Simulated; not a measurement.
# LiF (Fm-3m): V_F, q = 0, part 2 of 3

Wanted: the geometry of V_F at charge 0 in LiF (Fm-3m), and the states that it brings. We take a cell of 54 host atoms with 1 F taken out.

Plane-wave PAW DFT, PBEsol and HSE06; relaxation and single points of a defect supercell.

So far: Set-up; Relaxation, PBEsol.

**3. Relaxation, HSE06**

Level of this step: plane-wave PAW DFT, HSE06; relaxation of all atoms of a supercell; PAW set soft_1.

A change of functional changes the forces, most of all where a carrier localises, so the structure is relaxed again under HSE06.

The sampling is now the zone centre alone.

File q0_M1.hrelax/input.yaml:

```yaml
crystal:
  checkpoint: "../q0_M1.relax.run"
  host: checkpoint
basis:
  ecutwfc: 420
  xc_grid: 2
hamiltonian:
  xc: hse06
  pseudopotentials: { kind: paw, paw: { folder: soft_1 } }
kpoints:
  mp_grid: { grid: [1, 1, 1] }
magnetization:
  spin_polarized: true
  initial_magnetization: 1
  spin_locking: { lock_magnetization: hard }
scf:
  occupations: { method: fixed }
  max_iter: 60
output:
  forces: true
  charged_corrections:
    epsilon: 2.09
    static_epsilon: 9.46
    defect_position: [0.5, 0.5, 0.5]
relax:
  f_tol: 0.03
  max_steps: 40
  escape_saddle: false
checkpoint:
  read: "../q0_M1.relax.run"
  write: "../q0_M1.hrelax.run"
  compress: false
  write_wavefunctions: true
  write_every: 100000
```

Run with:

```console
dft run input.yaml --threads 8 --pin off --max-ram 18841MiB --backend cpu --events-out ev --progress --plain --runs-dir out
```

Numbers of over 12 decimals in the logs are rounded to 6 here.

The program printed:

```text
[...]
Warning: checkpoint.read: hamiltonian.xc differs: saved pbesol, current hse06; the SCF iterates under this deck's functional from the saved state
crystal.checkpoint: the structure is that of <dir>, a `relax` run, at its step 4: its result, under pbesol at a charge of 0 e; 53 atoms read, 0 with a starting moment; this deck's functional is hse06; crystal.structure_sha256 for this input is
exact exchange: scf.exx.singularity resolves to wigner_seitz, which cuts the screened interaction at the faces of the exchange supercell's Wigner-Seitz cell, so that each pair interacts once, at the shortest of its separations (the periodic images that this [...]
[...]
davidson cushion auto → on  (no smearing: the cushion is to keep the highest requested band from converging to the state above it; pin scf.eigensolver.cushion to override)
Crystal: 53 atoms, lattice volume = 434.138 Å³
Basis set: ecut = 420 eV, 8441 PW (Γ), exchange–correlation on 120×120×120 points (8 copies of the dense FFT grid, shifted against one another)
Bands: 185, of which v1, the nominal top of the filled ones, is band 132 counted from 1 (131 counted from 0)
Symmetry: 1 space group operations
[...]
k-points: 1
[...]
Starting moments: Σ|m| = 1 μB on 53 of 53 sites; this step starts from the density that it was given
[...]
SCF iter   7: F=-26623.605333 eV  HF=-26623.605333 eV  |F-HF|=2.55e-8  |Δ(HF+E_count)|=   1.62e-6  Δρ=2.94e-6 (↑2.94e-6 ↓2.59e-6)  dr2=3.64e-8  dr2_m=1.56e-8  M=1.000 μB ∫|m|=1.014 μB  ethr=2.72e-10  ⟨swp⟩=5.0  Hψ=1176  notcnv=0
SCF 1 converged in 7 iterations: F = -26623.605333 eV  dr2 = 3.64e-8
[...]
Exchange kernel: α = 0.2500, screened, ω = 0.2079 Å⁻¹, Wigner–Seitz truncation, v(0) = 756.1773 eV·Å³, q-mesh 1×1×1, nearest image of the exchange supercell L = 8.50 Å, pair-density grid 36×36×36, without the augmentation charges, whose exchange is taken in [...]
Frozen-core exchange: fock
[...]
SCF iter   7: F=-26622.437425 eV  HF=-26622.437425 eV  |F-HF|=5.98e-9  |Δ(HF+E_count)|=   9.47e-6  Δρ=4.88e-6 (↑4.88e-6 ↓4.26e-6)  dr2=2.78e-7  dr2_m=1.75e-8  M=1.000 μB ∫|m|=1.017 μB  ethr=1.86e-8  ⟨swp⟩=4.0  Hψ=1057  notcnv=0
SCF 2 stopped early in 7 iterations: F = -26622.437425 eV  dr2 = 2.78e-7
  Residual-converged pass: ⟨swp⟩=2.5  Hψ=1017  notcnv=0  max |occ|·‖R‖ = 6.3e-6 eV (tolerance 6.7e-6 eV)  dr2=2.74e-7  dr2_m=1.74e-8  dr2_onsite=1.56e-8  max |Δocc| = 0.0e0
hybrid outer 1: dexx = +6.252e-2 eV, tail = 1.11e-4 eV
SCF iter   1: F=—  HF=-26622.439113 eV  |F-HF|=—  |Δ(HF+E_count)|=         —  Δρ=1.98e-5 (↑1.98e-5 ↓1.96e-5)  dr2=2.65e-6  dr2_m=1.81e-9  M=1.000 μB ∫|m|=1.017 μB  β_m=0.30  ethr=2.11e-7  ⟨swp⟩=3.0  Hψ=964  notcnv=0
[...]
SCF iter   4: F=-26622.439114 eV  HF=-26622.439114 eV  |F-HF|=3.95e-9  |Δ(HF+E_count)|=   1.18e-7  Δρ=1.78e-6 (↑1.78e-6 ↓1.70e-6)  dr2=1.80e-8  dr2_m=6.18e-11  M=1.000 μB ∫|m|=1.017 μB  ethr=1.21e-10  ⟨swp⟩=4.0  Hψ=1008  notcnv=0  defer=1
SCF 3 converged in 4 iterations: F = -26622.439114 eV  dr2 = 1.80e-8
[...]
hybrid outer 2: dexx = +9.554e-7 eV, tail = 6.36e-8 eV, Δε = 5.55e-4 eV (about 1.43e-5 eV left of the loop's levels), ΔF = 9.21e-4 eV/Å (tail 1.82e-4)
this state was not tested for a lower state beside it, because the functional holds exact exchange (a hybrid, or Hartree-Fock), whose exchange loop this test does not read (fock_operator); [...]
relax step   1: F+E_penalty+E_count = -26622.43911393 eV  Δ(F+E_penalty+E_count) = +0.000e0 eV  max|allowed force component| = 2.308e-2 eV/Å  Δτ_max = 0.0000 Å  (18 SCF iters, accepted)
hybrid SCF converged: 2 outer / 11 inner (+7 warm-up), last move |dexx| = 9.55e-7 eV, tail = 6.36e-8 eV
Magnetization: 1.0000 μB (132.0000 up, 131.0000 down)
Absolute magnetization: 1.0166 μB (∫|ρ↑−ρ↓|, with the PAW one-centre terms)
[...]
Per-site moments (μB) at R_I (Å): [(3.4687102280102256e-5, 0.824814), (7.518627863006557e-5, 0.825618), (0.000484429, 0.822921), [... 50 left out ...]
Free energy (F): -26622.439114 eV
[...]
Internal energy: -26622.439114 eV  (E = F + TS)
E sigma→0 (E₀):  -26622.439114 eV
Fermi energy:    6.120674 (↑ 6.120674, ↓ -0.837381) eV
[...]
--- Forces (eV/Å), atoms counted from 1 ---
  atom   1  Li    -0.00361467    -0.00079161    -0.00210981
  atom   2  F     -0.00529457    -0.00391852     0.00535171
  [... 7 atoms left out ...]
  atom  10  F      0.00141774     0.00359289    -0.00087149
  [... 1 atom left out ...]
  atom  12  F      0.00237201    -0.00021884    -0.00015481
  [... 15 atoms left out ...]
  atom  28  Li     0.00309438    -0.00378223    -0.01833118
  atom  29  F     -0.00458648    -0.00417287    -0.00964402
  [... 2 atoms left out ...]
  atom  32  Li     0.00320184    -0.01369699     0.00287852
  atom  33  F     -0.00179982    -0.00376155    -0.00303778
  atom  34  Li     0.01569247     0.00041613    -0.00202579
  [... 9 atoms left out ...]
  atom  44  Li    -0.02308453    -0.00130478     0.00256945
  [... 1 atom left out ...]
  atom  46  Li     0.00390589     0.01977942     0.00086045
  [... 3 atoms left out ...]
  atom  50  Li     0.00760699    -0.00233747     0.01952707
  [... 3 atoms left out ...]
  max |Σ_I F_I| component: 1.09e-5 eV/Å
--- Band table (eV) ---
[...]
guard bands above this table: 17 of the run's 185 bands. The solve was not asked for them (output.publish_guard_bands: true or output.eigenvalues: true publishes all)
--- Relaxed structure (1 steps of the walk, 1 accepted, 0 SCFs on fresh bases) ---
  F+E_penalty+E_count = -26622.43911393 eV   max|allowed force component| = 2.308e-2 eV/Å
  atoms:
    - { symbol: Li, position: [0.000187, 6.51069274782988e-5, -0.000175] }
    - { symbol: F, position: [0.166760, 0.166382, 0.166420] }
    [... 7 atoms left out ...]
    - { symbol: F, position: [0.166058, 0.499937, 0.499576] }
    [... 1 atom left out ...]
    - { symbol: F, position: [0.166205, 0.499783, 0.833847] }
    [... 15 atoms left out ...]
    - { symbol: Li, position: [0.330109, 0.329401, 0.669966] }
    - { symbol: F, position: [0.500453, 0.500031, 0.833923] }
    [... 2 atoms left out ...]
    - { symbol: Li, position: [0.329726, 0.670229, 0.329205] }
    - { symbol: F, position: [0.500348, 0.834038, 0.499684] }
    - { symbol: Li, position: [0.329924, 0.670330, 0.669935] }
    [... 9 atoms left out ...]
    - { symbol: Li, position: [0.670349, 0.329617, 0.329538] }
    [... 1 atom left out ...]
    - { symbol: Li, position: [0.670696, 0.329537, 0.669896] }
    [... 3 atoms left out ...]
    - { symbol: Li, position: [0.671075, 0.669878, 0.329077] }
    [... 3 atoms left out ...]
```

It took 25 s on 8 threads of Arm Neoverse V2, shared host; peak memory 1.3 GiB.

No atom moved by 0.005 Å in the relaxation.

The largest force component ends at 0.0231 eV/Å, within the tolerance of 0.03 eV/Å.

**4. Levels and charges at this geometry**

Exact exchange opens the gap and lessens the self-interaction that spreads bound carriers; this run is a single point that starts from the saved hybrid relaxation. This run also reports how far each state near the gap is spread, and the spin density at the nuclei.

File q0_M1.hyb/input.yaml:

```yaml
crystal:
  checkpoint: "../q0_M1.hrelax.run"
  host: checkpoint
basis:
  ecutwfc: 420
  xc_grid: 2
hamiltonian:
  xc: hse06
  pseudopotentials: { kind: paw, paw: { folder: soft_1 } }
kpoints:
  mp_grid: { grid: [1, 1, 1] }
magnetization:
  spin_polarized: true
  initial_magnetization: 1
  spin_locking: { lock_magnetization: hard }
scf:
  occupations: { method: fixed }
  max_iter: 60
output:
  forces: true
  charged_corrections:
    epsilon: 2.09
    static_epsilon: 9.46
    defect_position: [0.5, 0.5, 0.5]
  eigenvalues: true
  eigenstates: { localisation: true }
  populations: true
  efg: {}
  write_density: true
  write_potential: true
  volumetric_format: npy
checkpoint:
  read: "../q0_M1.hrelax.run"
  write: "../q0_M1.hyb.run"
  compress: false
  write_wavefunctions: false
  write_every: 100000
```

The program printed:

```text
[...]
Crystal: 53 atoms, lattice volume = 434.138 Å³
Basis set: ecut = 420 eV, 8441 PW (Γ), exchange–correlation on 120×120×120 points (8 copies of the dense FFT grid, shifted against one another)
Bands: 185, of which v1, the nominal top of the filled ones, is band 132 counted from 1 (131 counted from 0)
Symmetry: 1 space group operations
[...]
k-points: 1
[...]
Stability of the state it starts from, as read at its close in the collinear treatment: not read, because the functional holds exact exchange (a hybrid, or Hartree-Fock), whose exchange loop this test does not read (fock_operator); its run was given moments
[...]
Frozen-core exchange: fock
[...]
atom  46  Li V_zz =    -0.015592   η = 0.0862   by run symmetry: allowed
[...]
atom  50  Li V_zz =    -0.015363   η = 0.1236   by run symmetry: allowed
[...]
--- Band table (eV) ---
[...]
--- Löwdin populations: 53 sites ---
  site symbol       q [e]    m [muB]
     0     Li      2.2096     0.0026
     1      F      7.7432     0.0001
  [... 7 atoms left out ...]
     9      F      7.7448     0.0082
  [... 1 atom left out ...]
    11      F      7.7448     0.0082
  [... 15 atoms left out ...]
    27     Li      2.2879     0.1042
    28      F      7.7448     0.0082
  [... 2 atoms left out ...]
    31     Li      2.2877     0.1039
    32      F      7.7448     0.0082
    33     Li      2.2879     0.1042
  [... 9 atoms left out ...]
    43     Li      2.2884     0.1047
  [... 1 atom left out ...]
    45     Li      2.2881     0.1045
  [... 3 atoms left out ...]
    49     Li      2.2881     0.1044
  [... 3 atoms left out ...]
  spilling = 0.005693 (of n_electrons = 263.000000)
[key lines of the parts left out:]
Magnetization: 1.0000 μB (132.0000 up, 131.0000 down)
Free energy (F): -26622.439114 eV
Fermi energy:    6.120679 (↑ 6.120679, ↓ -0.837349) eV
```

Wall time 24 s (8 threads); peak memory 1.2 GiB.

Under HSE06 at the zone centre alone the largest force component on this structure is 0.02 eV/Å.

From eigenstates.tsv, first k-point; energies on the run's zero. The participation number counts the atoms that a state is spread over, of 53; bands count from 0.

```tsv
spin	band	energy (eV)	occupation	participation	largest share on	share
down	125	-0.975	1.00	17.1	F26	0.09
down	126	-0.975	1.00	15.9	F33	0.09
down	127	-0.975	1.00	17.5	F16	0.09
down	128	-0.838	1.00	26.6	F2	0.05
down	129	-0.838	1.00	26.8	F8	0.05
down	130	-0.837	1.00	26.7	F20	0.05
down	131	8.651	0.00	10.8	Li44	0.12
down	132	11.086	0.00	47.8	Li1	0.04
down	133	12.188	0.00	38.0	Li32	0.05
down	134	12.190	0.00	39.7	Li50	0.04
down	135	12.191	0.00	38.6	Li44	0.05
up	126	-0.988	1.00	14.5	F8	0.12
up	127	-0.987	1.00	14.2	F35	0.14
up	128	-0.843	1.00	26.2	F2	0.05
up	129	-0.843	1.00	26.5	F8	0.05
up	130	-0.843	1.00	26.3	F20	0.05
up	131	6.121	1.00	9.2	Li44	0.13
up	132	11.017	0.00	49.0	Li1	0.03
up	133	11.951	0.00	27.0	Li32	0.08
up	134	11.953	0.00	27.1	Li50	0.08
up	135	11.954	0.00	25.7	Li34	0.10
up	136	12.375	0.00	33.8	F20	0.05
```

Under HSE06 at the zone centre alone, the highest filled state is spin up, spread over 9 of 53 atoms, and the lowest empty one, 2.53 eV above it, is spin down, spread over 11 of 53 atoms.

Löwdin populations of the atoms near the centre, and their excess over far atoms of the same element, which can also hold differences between inequivalent host sites (the log counts sites from 0):

```tsv
atom	distance from the centre (Å)	electrons	excess
Li34	2.04	2.288	0.077
Li28	2.05	2.288	0.077
Li46	2.05	2.288	0.077
Li44	2.05	2.288	0.078
Li50	2.05	2.288	0.077
Li32	2.05	2.288	0.077
F12	2.84	7.745	0.001
F33	2.84	7.745	0.001
```

The largest moments in the atoms' spheres: Li44 0.02, Li46 0.02, Li50 0.02, Li28 0.02, Li34 0.02, Li32 0.02 μB.

Isotropic hyperfine couplings from the contact spin densities (Fermi contact term with core polarisation, no dipolar part), the largest:

```tsv
atom	isotope	distance from the centre (Å)	contact spin density (e/Å³)	A (MHz)
F39	19F	2.84	0.243	151.6
F33	19F	2.84	0.243	151.3
F26	19F	2.84	0.243	151.2
F12	19F	2.84	0.242	151.0
F31	19F	2.84	0.242	151.0
F24	19F	2.84	0.242	150.9
F43	19F	2.85	0.242	150.8
F10	19F	2.84	0.242	150.7
F29	19F	2.84	0.242	150.7
F16	19F	2.84	0.241	150.4
```

Spin density in the ac plane at fractional y = 0.500, through the centre, with atoms of F within 0.45 Å of it.

Ten even steps from '0' (0.000 e/Å³) to '9' (0.096 e/Å³), each cell a mean:
```
000000000000000000000000
000000000000000000000000
000000000000000000000000
000010000001100000000000
000032000001300000000000
000000000000000000000000
000000001111000000000000
000000012333210000000000
000000123555421000000000
000000124677753100000000
000010024689975210000000
000021013689997420031000
000011002479997531011000
000000001357887531000000
000000000134666531000000
000000000012344321000000
000000000000122210000000
000000000000001100000000
000000000001100000020000
000000000001210000031000
000000000000000000000000
000000000000000000000000
000000000000000000000000
000000000000000000000000
```
Columns run along a (8.5 Å), rows up along c (8.5 Å). Atoms in or near the plane, at fractional coordinates: F at (0.17, 0.17), F at (0.17, 0.50), F at (0.17, 0.83), F at (0.50, 0.17), F at (0.50, 0.83), F at (0.83, 0.17), F at (0.83, 0.50), F at (0.83, 0.83).

Valence density in the ac plane at fractional y = 0.500, through the centre, with atoms of F within 0.45 Å of it. It is the smooth field of the valence electrons, not physical close to the nuclei.

Ten even steps from '0' (0 e/Å³) to '9' (12 e/Å³), each cell a mean:
```
000000000000000000000000
000100000001000000010000
002430000024310000253100
002793000027930000179300
000374100003751000037510
000012000000120000001200
000000000000000000000000
000000000000000000000000
000000000000000000000000
000100000000000000010000
002530000000000000153100
002793000000000000179400
000374100000000000037510
000022000000000000002200
000000000000000000000000
000000000000000000000000
000000000000000000000000
000100000001000000010000
002430000024300000143000
002793000027930000179300
000374100003751000037510
000022000000220000002200
000000000000000000000000
000000000000000000000000
```
Columns run along a (8.5 Å), rows up along c (8.5 Å). Atoms in or near the plane, at fractional coordinates: F at (0.17, 0.17), F at (0.17, 0.50), F at (0.17, 0.83), F at (0.50, 0.17), F at (0.50, 0.83), F at (0.83, 0.17), F at (0.83, 0.50), F at (0.83, 0.83).

(Continued in part 3 of 3.)

[Logs are printed without paths, hosts, clocks, repeated set-up lines and the standing remarks that a program may print on its own settings, such as how far it seeks lower states.]

[Hosts, paths, dates, database ids (printed as entryN), source tags and the programs' standing remarks are cut or masked in the printed files.]

[A defect's name tells the site on which it was built; relaxed atoms can leave that site.]

[For some hosts the program warned that the k-mesh of the response run may be too coarse for force constants and the static dielectric constant; such warnings are not shown here.]
